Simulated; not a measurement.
Computed results, one entry a study.

MgF2 (P4_2/mnm): relaxation for a chemical potential. Symmetry: P4_2/mnm, No. 136, tetragonal system. The conventional cell has a = 4.626 Å, b = 4.626 Å, c = 3.049 Å, α = 90.00°, β = 90.00°, γ = 90.00°. Nearest to Mg lie 6 F at 1.98 to 2.00 Å. F has 3 Mg at 1.98 to 2.00 Å nearest. Farther neighbours and most contacts between anions are not listed. The calculation used plane-wave PAW DFT, r2SCAN; relaxation of a reference phase for chemical potentials; PAW set soft_1, with cutoff 500 eV, 6×6×9 k-mesh, smearing width 0.01 eV, PAW set soft 1. The formation energy from Mg (hcp) and F (F2 molecule) is -3.826 eV/atom. The volume per atom, start and end is 10.82 and 10.88 Å³ and the cell vectors at the end, lengths are 4.626, 4.626, 3.049 Å. It took 1 run, 8 s in all on 4 threads of Arm Neoverse V2, shared host (the runs of this entry). The cell grew by 0.5 % in volume. The energy per atom is on the program's own zero and has a meaning only in differences between runs alike.

```
Mg F
1.0
     4.62598    0.00000    0.00000
     0.00000    4.62598    0.00000
     0.00000    0.00000    3.04920
Mg F
2 4
Direct
  0.50000 0.50000 0.50000
  0.00000 0.00000 0.00000
  0.69707 0.69707 0.00000
  0.80293 0.19707 0.50000
  0.30293 0.30293 0.00000
  0.19707 0.80293 0.50000
```

[Logs are printed without paths, hosts, clocks, repeated set-up lines and the standing remarks that a program may print on its own settings, such as how far it seeks lower states.]

[Hosts, paths, dates, database ids (printed as entryN), source tags and the programs' standing remarks are cut or masked in the printed files.]
